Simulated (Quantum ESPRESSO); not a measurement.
# Mn3ZnN: parallel and opposed starts

Does Mn3ZnN prefer parallel or opposed moments, or none?

Method: PBE; plane waves with GBRV 1.5 PBE potentials, no spin-orbit coupling, in Quantum ESPRESSO 7.5.

## Step 1: Set-up

It takes space group Pm-3m (No. 221, cubic). The conventional cell has a = 3.902 Å, b = 3.902 Å, c = 3.902 Å, α = 90.00°, β = 90.00°, γ = 90.00°. Nearest to Mn lie 2 N at 1.95 Å. Nearest to Zn lie 12 Mn at 2.76 Å. Nearest to N lie 6 Mn at 1.95 Å. Farther neighbours and most contacts between anions are not listed.

Coordinates:

```cif
data_structure
_symmetry_space_group_name_H-M 'P 1'
_symmetry_Int_Tables_number 1
_cell_length_a 3.9020
_cell_length_b 3.9020
_cell_length_c 3.9020
_cell_angle_alpha 90.000
_cell_angle_beta 90.000
_cell_angle_gamma 90.000
_cell_volume 59.41
loop_
_atom_site_label
_atom_site_type_symbol
_atom_site_fract_x
_atom_site_fract_y
_atom_site_fract_z
_atom_site_occupancy
Mn1 Mn 0.00000 0.50000 0.50000 1
Mn2 Mn 0.50000 0.00000 0.50000 1
Mn3 Mn 0.50000 0.50000 0.00000 1
Zn4 Zn 0.00000 0.00000 0.00000 1
N5 N 0.50000 0.50000 0.50000 1
```

The cell comes from the Crystallography Open Database.

## Step 2: Start 1: ferro +++

The signs are those of the starting moments on the seeded atoms, the atoms that are given a moment.

File pw.in:

```
&CONTROL
  calculation = 'scf'
  prefix = 'pwscf'
  outdir = './tmp'
  pseudo_dir = './pseudo'
  disk_io = 'nowf'
/
&SYSTEM
  ibrav = 0
  celldm(1) = 8
  nat = 5
  ntyp = 3
  ecutwfc = 40
  ecutrho = 280
  nbnd = 51
  occupations = 'smearing'
  smearing = 'fd'
  degauss = 0.00367493
  nspin = 2
  starting_magnetization(1) = 0.2333
  starting_magnetization(2) = 0
  starting_magnetization(3) = 0
/
&ELECTRONS
  conv_thr = 1d-08
  electron_maxstep = 150
  mixing_beta = 0.3
/
ATOMIC_SPECIES
Mn     54.9380 mn_pbe_v1.5.uspp.F.UPF
Zn     65.3800 zn_pbe_v1.uspp.F.UPF
N      14.0070 n_pbe_v1.2.uspp.F.UPF
CELL_PARAMETERS alat
   0.9217139172862    0.0000000000000    0.0000000000000
   0.0000000000000    0.9217139172862    0.0000000000000
   0.0000000000000    0.0000000000000    0.9217139172862
ATOMIC_POSITIONS crystal
Mn      0.0000000000    0.5000000000    0.5000000000
Mn      0.5000000000    0.0000000000    0.5000000000
Mn      0.5000000000    0.5000000000    0.0000000000
Zn      0.0000000000    0.0000000000    0.0000000000
N       0.5000000000    0.5000000000    0.5000000000
K_POINTS automatic
8 8 8 0 0 0
```

The run is started by

```bash
$ OMP_NUM_THREADS=1 mpirun -n 4 pw.x -nk 4 -in pw.in > pw.out
```

What it wrote:

```text
Program PWSCF v.7.5 starts

     Message from routine setup:
     using ibrav=0 with symmetry is DISCOURAGED, use correct ibrav instead

     K-points division:     npool     =       4
     Subspace diagonalization in iterative solution of the eigenvalue problem:

     G-vector sticks info
     --------------------
     sticks:   dense  smooth     PW     G-vecs:    dense   smooth      PW
     Sum        1201     681    221                31559    13613    2373

     Using Slab Decomposition

     bravais-lattice index     =            0
     lattice parameter (alat)  =       8.0000  a.u.
     unit-cell volume          =     400.9206 (a.u.)^3
     number of atoms/cell      =            5
     number of atomic types    =            3
     number of electrons       =        70.00
     number of Kohn-Sham states=           51
     kinetic-energy cutoff     =      40.0000  Ry
     charge density cutoff     =     280.0000  Ry
     scf convergence threshold =      1.0E-08
     mixing beta               =       0.3000
     number of iterations used =            8  plain     mixing
     Exchange-correlation= SLA  PW   PBE  PBE
                           (   1   4   3   4   0   0   0)

     celldm(1)=   8.000000  celldm(2)=   0.000000  celldm(3)=   0.000000
     celldm(4)=   0.000000  celldm(5)=   0.000000  celldm(6)=   0.000000

     crystal axes: (cart. coord. in units of alat)
               a(1) = (   0.921714   0.000000   0.000000 )
               a(2) = (   0.000000   0.921714   0.000000 )
               a(3) = (   0.000000   0.000000   0.921714 )

     reciprocal axes: (cart. coord. in units 2 pi/alat)
               b(1) = (  1.084935  0.000000  0.000000 )
               b(2) = (  0.000000  1.084935  0.000000 )
               b(3) = (  0.000000  0.000000  1.084935 )

     PseudoPot. # 1 for Mn read from file:
     mn_pbe_v1.5.uspp.F.UPF
     Pseudo is Ultrasoft + core correction, Zval = 15.0
     Generated by new atomic code, or converted to UPF format
     Using radial grid of  859 points,  6 beta functions with:
                l(1) =   0
                l(2) =   0
                l(3) =   1
                l(4) =   1
                l(5) =   2
                l(6) =   2
     Q(r) pseudized with  8 coefficients,  rinner =    0.950   0.950   0.950
                                                       0.950   0.950

     PseudoPot. # 2 for Zn read from file:
     zn_pbe_v1.uspp.F.UPF
     Pseudo is Ultrasoft, Zval = 20.0
     Generated by new atomic code, or converted to UPF format
     Using radial grid of  943 points,  6 beta functions with:
                l(1) =   0
                l(2) =   0
                l(3) =   1
                l(4) =   1
                l(5) =   2
                l(6) =   2
     Q(r) pseudized with  8 coefficients,  rinner =    1.100   1.100   1.100
                                                       1.100   1.100

     PseudoPot. # 3 for N  read from file:
     n_pbe_v1.2.uspp.F.UPF
     Pseudo is Ultrasoft + core correction, Zval =  5.0
     Generated by new atomic code, or converted to UPF format
     Using radial grid of  729 points,  4 beta functions with:
                l(1) =   0
                l(2) =   0
                l(3) =   1
                l(4) =   1
     Q(r) pseudized with  8 coefficients,  rinner =    0.900   0.900   0.900

     atomic species   valence    mass     pseudopotential
     Mn               15.00    54.93800     Mn( 1.00)
     Zn               20.00    65.38000     Zn( 1.00)
     N                 5.00    14.00700     N ( 1.00)

     Starting magnetic structure
     atomic species   magnetization
     Mn              0.233
     Zn              0.000
     N               0.000

     48 Sym. Ops., with inversion, found

   Cartesian axes

     site n.     atom                  positions (alat units)
         1        Mn     tau(   1) = (   0.0000000   0.4608570   0.4608570  )
         2        Mn     tau(   2) = (   0.4608570   0.0000000   0.4608570  )
         3        Mn     tau(   3) = (   0.4608570   0.4608570   0.0000000  )
         4        Zn     tau(   4) = (   0.0000000   0.0000000   0.0000000  )
         5        N      tau(   5) = (   0.4608570   0.4608570   0.4608570  )

     number of k points=    35  Fermi-Dirac smearing, width (Ry)=  0.0037
                       cart. coord. in units 2pi/alat
        k(    1) = (   0.0000000   0.0000000   0.0000000), wk =   0.0019531
        k(    2) = (   0.0000000   0.0000000   0.1356169), wk =   0.0117188
        k(    3) = (   0.0000000   0.0000000   0.2712338), wk =   0.0117188
        k(    4) = (   0.0000000   0.0000000   0.4068508), wk =   0.0117188
        k(    5) = (   0.0000000   0.0000000  -0.5424677), wk =   0.0058594
        [... 30 further k-points ...]

     Dense  grid:    31559 G-vectors     FFT dimensions: (  40,  40,  40)

     Smooth grid:    13613 G-vectors     FFT dimensions: (  30,  30,  30)

     Check: negative core charge=   -0.000057
     Generating pointlists ...
     new r_m :   0.1901 (alat units)  1.5208 (a.u.) for type    1
     new r_m :   0.2688 (alat units)  2.1508 (a.u.) for type    2
     new r_m :   0.1901 (alat units)  1.5208 (a.u.) for type    3

     Initial potential from superposition of free atoms

     starting charge      68.4996, renormalised to      70.0000
     Starting wfcs are   56 randomized atomic wfcs

     Self-consistent Calculation

     iteration #  1     ecut=    40.00 Ry     beta= 0.30
     Davidson diagonalization with overlap
     ethr =  1.00E-02,  avg # of iterations =  3.2

     total energy              =   -1107.75623520 Ry
     estimated scf accuracy    <      18.72312404 Ry

     total magnetization       =     7.97 Bohr mag/cell
     absolute magnetization    =     8.18 Bohr mag/cell

     iteration #  2     ecut=    40.00 Ry     beta= 0.30
     Davidson diagonalization with overlap
     ethr =  1.00E-02,  avg # of iterations =  2.2

     total energy              =   -1114.99966638 Ry
     estimated scf accuracy    <       9.30313367 Ry

     total magnetization       =     6.72 Bohr mag/cell
     absolute magnetization    =     7.21 Bohr mag/cell

     iteration #  3     ecut=    40.00 Ry     beta= 0.30
     Davidson diagonalization with overlap
     ethr =  1.00E-02,  avg # of iterations =  1.7

     total energy              =   -1115.41698041 Ry
     estimated scf accuracy    <       1.43867836 Ry

     total magnetization       =     8.37 Bohr mag/cell
     absolute magnetization    =     8.93 Bohr mag/cell

     [... further iterations left out ...]

     iteration # 13     ecut=    40.00 Ry     beta= 0.30
     Davidson diagonalization with overlap
     ethr =  3.87E-08,  avg # of iterations =  2.2

     total energy              =   -1115.38352414 Ry
     estimated scf accuracy    <       0.00001481 Ry

     total magnetization       =     7.86 Bohr mag/cell
     absolute magnetization    =     8.53 Bohr mag/cell

     iteration # 14     ecut=    40.00 Ry     beta= 0.30
     Davidson diagonalization with overlap
     ethr =  2.12E-08,  avg # of iterations =  2.2

     total energy              =   -1115.38353241 Ry
     estimated scf accuracy    <       0.00000162 Ry

     total magnetization       =     7.83 Bohr mag/cell
     absolute magnetization    =     8.50 Bohr mag/cell

     iteration # 15     ecut=    40.00 Ry     beta= 0.30
     Davidson diagonalization with overlap
     ethr =  2.31E-09,  avg # of iterations =  2.0

     total energy              =   -1115.38353313 Ry
     estimated scf accuracy    <       0.00000008 Ry

     total magnetization       =     7.82 Bohr mag/cell
     absolute magnetization    =     8.50 Bohr mag/cell

     iteration # 16     ecut=    40.00 Ry     beta= 0.30
     Davidson diagonalization with overlap
     ethr =  1.12E-10,  avg # of iterations =  2.0

     Magnetic moment per site  (integrated on atomic sphere of radius R)
     atom   1 (R=0.190)  charge= 12.0256  magn=  2.3399
     atom   2 (R=0.190)  charge= 12.0256  magn=  2.3399
     atom   3 (R=0.190)  charge= 12.0256  magn=  2.3399
     atom   4 (R=0.269)  charge= 18.9397  magn= -0.1010
     atom   5 (R=0.190)  charge=  4.3052  magn= -0.0935

     End of self-consistent calculation

     [... lines left out ...]
     the Fermi energy is    15.7076 ev

!    total energy              =   -1115.38353325 Ry
     estimated scf accuracy    <          3.3E-09 Ry
     smearing contrib. (-TS)   =      -0.00327927 Ry
     internal energy E=F+TS    =   -1115.38025398 Ry

     The total energy is F=E-TS. E is the sum of the following terms:
     one-electron contribution =    -646.02227322 Ry
     hartree contribution      =     357.83682372 Ry
     xc contribution           =    -127.47568796 Ry
     ewald contribution        =    -699.71911651 Ry

     total magnetization       =     7.82 Bohr mag/cell
     absolute magnetization    =     8.50 Bohr mag/cell

     convergence has been achieved in  16 iterations

=------------------------------------------------------------------------------=
   JOB DONE.
=------------------------------------------------------------------------------=
```

It took 25 s on 4 MPI ranks of Intel Xeon 6975P-C (Granite Rapids), shared host; peak memory 0.48 GiB; 99 s of CPU time.

Spin moment in the atom's sphere by atom:

| atom | spin moment in the atom's sphere (μB) |
| --- | --- |
| Mn1 | 2.34 |
| Mn2 | 2.34 |
| Mn3 | 2.34 |
| Zn4 | -0.10 |
| N5 | -0.09 |

This step gave:

```yaml
smearing_term_ts: 0.04462 eV
magnetization: 7.823 μB
absolute_magnetization: 8.497 μB
final_state: ferromagnetic
```

## Step 3: Run 2, typed as antiferro q=(0,0,1/2) +−+−+−

This order needs a doubled cell of 10 atoms. The wavevector q is in fractions of the reciprocal vectors of the crystal's primitive cell, as the cells of these inputs are built from it; moments change sign between cells as cos(2π q·R).

File pw.in:

```
&CONTROL
  calculation = 'scf'
  prefix = 'pwscf'
  outdir = './tmp'
  pseudo_dir = './pseudo'
  disk_io = 'nowf'
/
&SYSTEM
  ibrav = 0
  celldm(1) = 8
  nat = 10
  ntyp = 4
  ecutwfc = 40
  ecutrho = 280
  nbnd = 86
  occupations = 'smearing'
  smearing = 'fd'
  degauss = 0.00367493
  nspin = 2
  starting_magnetization(1) = 0.2333
  starting_magnetization(2) = -0.2333
  starting_magnetization(3) = 0
  starting_magnetization(4) = 0
/
&ELECTRONS
  conv_thr = 2d-08
  electron_maxstep = 150
  mixing_beta = 0.3
/
ATOMIC_SPECIES
Mn1    54.9380 mn_pbe_v1.5.uspp.F.UPF
Mn2    54.9380 mn_pbe_v1.5.uspp.F.UPF
Zn     65.3800 zn_pbe_v1.uspp.F.UPF
N      14.0070 n_pbe_v1.2.uspp.F.UPF
CELL_PARAMETERS alat
   0.9217139172862    0.0000000000000    0.0000000000000
   0.0000000000000    0.9217139172862    0.0000000000000
   0.0000000000000    0.0000000000000    1.8434278345724
ATOMIC_POSITIONS crystal
Mn1     0.0000000000    0.5000000000    0.2500000000
Mn2     0.0000000000    0.5000000000    0.7500000000
Mn1     0.5000000000    0.0000000000    0.2500000000
Mn2     0.5000000000    0.0000000000    0.7500000000
Mn1     0.5000000000    0.5000000000    0.0000000000
Mn2     0.5000000000    0.5000000000    0.5000000000
Zn      0.0000000000    0.0000000000    0.0000000000
Zn      0.0000000000    0.0000000000    0.5000000000
N       0.5000000000    0.5000000000    0.2500000000
N       0.5000000000    0.5000000000    0.7500000000
K_POINTS automatic
8 8 4 0 0 0
```

What it wrote:

```text
[banner, memory and clock lines left out]
Program PWSCF v.7.5 starts

     Message from routine setup:
     using ibrav=0 with symmetry is DISCOURAGED, use correct ibrav instead

     bravais-lattice index     =            0
     lattice parameter (alat)  =       8.0000  a.u.
     unit-cell volume          =     801.8412 (a.u.)^3
     number of atoms/cell      =           10
     number of atomic types    =            4
     number of electrons       =       140.00
     number of Kohn-Sham states=           86
     kinetic-energy cutoff     =      40.0000  Ry
     charge density cutoff     =     280.0000  Ry
     scf convergence threshold =      2.0E-08
     mixing beta               =       0.3000
     number of iterations used =            8  plain     mixing
     Exchange-correlation= SLA  PW   PBE  PBE
                           (   1   4   3   4   0   0   0)

     celldm(1)=   8.000000  celldm(2)=   0.000000  celldm(3)=   0.000000
     celldm(4)=   0.000000  celldm(5)=   0.000000  celldm(6)=   0.000000

     crystal axes: (cart. coord. in units of alat)
               a(1) = (   0.921714   0.000000   0.000000 )
               a(2) = (   0.000000   0.921714   0.000000 )
               a(3) = (   0.000000   0.000000   1.843428 )

     reciprocal axes: (cart. coord. in units 2 pi/alat)
               b(1) = (  1.084935  0.000000  0.000000 )
               b(2) = (  0.000000  1.084935  0.000000 )
               b(3) = (  0.000000  0.000000  0.542468 )

     PseudoPot. # 1 for Mn read from file:
     mn_pbe_v1.5.uspp.F.UPF
     Pseudo is Ultrasoft + core correction, Zval = 15.0

     PseudoPot. # 2 for Mn read from file:
     mn_pbe_v1.5.uspp.F.UPF
     Pseudo is Ultrasoft + core correction, Zval = 15.0

     PseudoPot. # 3 for Zn read from file:
     zn_pbe_v1.uspp.F.UPF
     Pseudo is Ultrasoft, Zval = 20.0

     PseudoPot. # 4 for N  read from file:
     n_pbe_v1.2.uspp.F.UPF
     Pseudo is Ultrasoft + core correction, Zval =  5.0

     atomic species   valence    mass     pseudopotential
     Mn1              15.00    54.93800     Mn( 1.00)
     Mn2              15.00    54.93800     Mn( 1.00)
     Zn               20.00    65.38000     Zn( 1.00)
     N                 5.00    14.00700     N ( 1.00)

     Starting magnetic structure
     atomic species   magnetization
     Mn1             0.233
     Mn2            -0.233
     Zn              0.000
     N               0.000

      8 Sym. Ops. (no inversion) found

   Cartesian axes

     site n.     atom                  positions (alat units)
         1        Mn1    tau(   1) = (   0.0000000   0.4608570   0.4608570  )
         2        Mn2    tau(   2) = (   0.0000000   0.4608570   1.3825709  )
         3        Mn1    tau(   3) = (   0.4608570   0.0000000   0.4608570  )
         4        Mn2    tau(   4) = (   0.4608570   0.0000000   1.3825709  )
         5        Mn1    tau(   5) = (   0.4608570   0.4608570   0.0000000  )
         6        Mn2    tau(   6) = (   0.4608570   0.4608570   0.9217139  )
         7        Zn     tau(   7) = (   0.0000000   0.0000000   0.0000000  )
         8        Zn     tau(   8) = (   0.0000000   0.0000000   0.9217139  )
         9        N      tau(   9) = (   0.4608570   0.4608570   0.4608570  )
        10        N      tau(  10) = (   0.4608570   0.4608570   1.3825709  )

     number of k points=    45  Fermi-Dirac smearing, width (Ry)=  0.0037
                       cart. coord. in units 2pi/alat
        k(    1) = (   0.0000000   0.0000000   0.0000000), wk =   0.0039062
        k(    2) = (   0.0000000   0.0000000   0.1356169), wk =   0.0078125
        k(    3) = (   0.0000000   0.0000000  -0.2712338), wk =   0.0039062
        k(    4) = (   0.0000000   0.1356169   0.0000000), wk =   0.0156250
        k(    5) = (   0.0000000   0.1356169   0.1356169), wk =   0.0312500
        [... 40 further k-points ...]

     Dense  grid:    63327 G-vectors     FFT dimensions: (  40,  40,  80)

     Smooth grid:    27371 G-vectors     FFT dimensions: (  30,  30,  60)

     Check: negative core charge=   -0.000057
     Generating pointlists ...
     new r_m :   0.1901 (alat units)  1.5208 (a.u.) for type    1
     new r_m :   0.1901 (alat units)  1.5208 (a.u.) for type    2
     new r_m :   0.2688 (alat units)  2.1508 (a.u.) for type    3
     new r_m :   0.1901 (alat units)  1.5208 (a.u.) for type    4

     Initial potential from superposition of free atoms

     starting charge     136.9992, renormalised to     140.0000
     Starting wfcs are  112 randomized atomic wfcs

     Self-consistent Calculation

     iteration #  1     ecut=    40.00 Ry     beta= 0.30
     Davidson diagonalization with overlap
     ethr =  1.00E-02,  avg # of iterations =  2.0

     total energy              =   -2216.73132247 Ry
     estimated scf accuracy    <      34.95376546 Ry

     total magnetization       =     0.00 Bohr mag/cell
     absolute magnetization    =    15.97 Bohr mag/cell

     iteration #  2     ecut=    40.00 Ry     beta= 0.30
     Davidson diagonalization with overlap
     ethr =  1.00E-02,  avg # of iterations =  3.0

     total energy              =   -2230.16999560 Ry
     estimated scf accuracy    <      16.43237448 Ry

     total magnetization       =    -0.00 Bohr mag/cell
     absolute magnetization    =    15.14 Bohr mag/cell

     [... further iterations left out ...]

     iteration # 26     ecut=    40.00 Ry     beta= 0.30
     Davidson diagonalization with overlap
     ethr =  7.23E-11,  avg # of iterations =  1.7

     total energy              =   -2230.78284469 Ry
     estimated scf accuracy    <       0.00000005 Ry

     total magnetization       =    -0.00 Bohr mag/cell
     absolute magnetization    =    17.20 Bohr mag/cell

     iteration # 27     ecut=    40.00 Ry     beta= 0.30
     Davidson diagonalization with overlap
     ethr =  3.73E-11,  avg # of iterations =  3.8

     Magnetic moment per site  (integrated on atomic sphere of radius R)
     atom   1 (R=0.190)  charge= 12.0238  magn=  2.5146
     atom   2 (R=0.190)  charge= 12.0238  magn= -2.5146
     atom   3 (R=0.190)  charge= 12.0238  magn=  2.5146
     atom   4 (R=0.190)  charge= 12.0238  magn= -2.5146
     atom   5 (R=0.190)  charge= 12.0115  magn=  2.0746
     atom   6 (R=0.190)  charge= 12.0115  magn= -2.0746
     atom   7 (R=0.269)  charge= 18.9455  magn= -0.0322
     atom   8 (R=0.269)  charge= 18.9455  magn=  0.0322
     atom   9 (R=0.190)  charge=  4.3134  magn= -0.0578
     atom  10 (R=0.190)  charge=  4.3134  magn=  0.0578

     End of self-consistent calculation

     [... lines left out ...]
     the Fermi energy is    15.6722 ev

!    total energy              =   -2230.78284482 Ry
     estimated scf accuracy    <       0.00000002 Ry
     smearing contrib. (-TS)   =      -0.00559141 Ry
     internal energy E=F+TS    =   -2230.77725341 Ry

     The total energy is F=E-TS. E is the sum of the following terms:
     one-electron contribution =   -1291.89588865 Ry
     hartree contribution      =     715.52260860 Ry
     xc contribution           =    -254.96574033 Ry
     ewald contribution        =   -1399.43823303 Ry

     total magnetization       =    -0.00 Bohr mag/cell
     absolute magnetization    =    17.20 Bohr mag/cell

     convergence has been achieved in  27 iterations
```

It took 4.6 min on 4 MPI ranks; peak memory 1 GiB; 19 min of CPU time.

Spin moment in the atom's sphere by atom:

| atom | spin moment in the atom's sphere (μB) |
| --- | --- |
| Mn1 | 2.51 |
| Mn2 | -2.51 |
| Mn3 | 2.51 |
| Mn4 | -2.51 |
| Mn5 | 2.07 |
| Mn6 | -2.07 |
| Zn7 | -0.03 |
| Zn8 | 0.03 |
| N9 | -0.06 |
| N10 | 0.06 |

Read from the output:

| Property | Result |
| --- | --- |
| smearing term TS | 0.07607 eV |
| magnetization | 0 μB |
| absolute magnetization | 17.20 μB |
| final state | antiferromagnetic |

(Continued in part 2 of 2.)

[Logs and program files are shortened in this print: banners, set-up blocks, solver, clock and traceback lines can be left out without a mark of their own.]

[Logs are printed without paths, hosts, clocks, repeated set-up lines and the standing remarks that a program may print on its own settings, such as how far it seeks lower states.]

[Hosts, paths, dates, database ids (printed as entryN), source tags and the programs' standing remarks are cut or masked in the printed files.]

[Where a cell is said to come from a database of computed structures, the database is the Materials Project.]
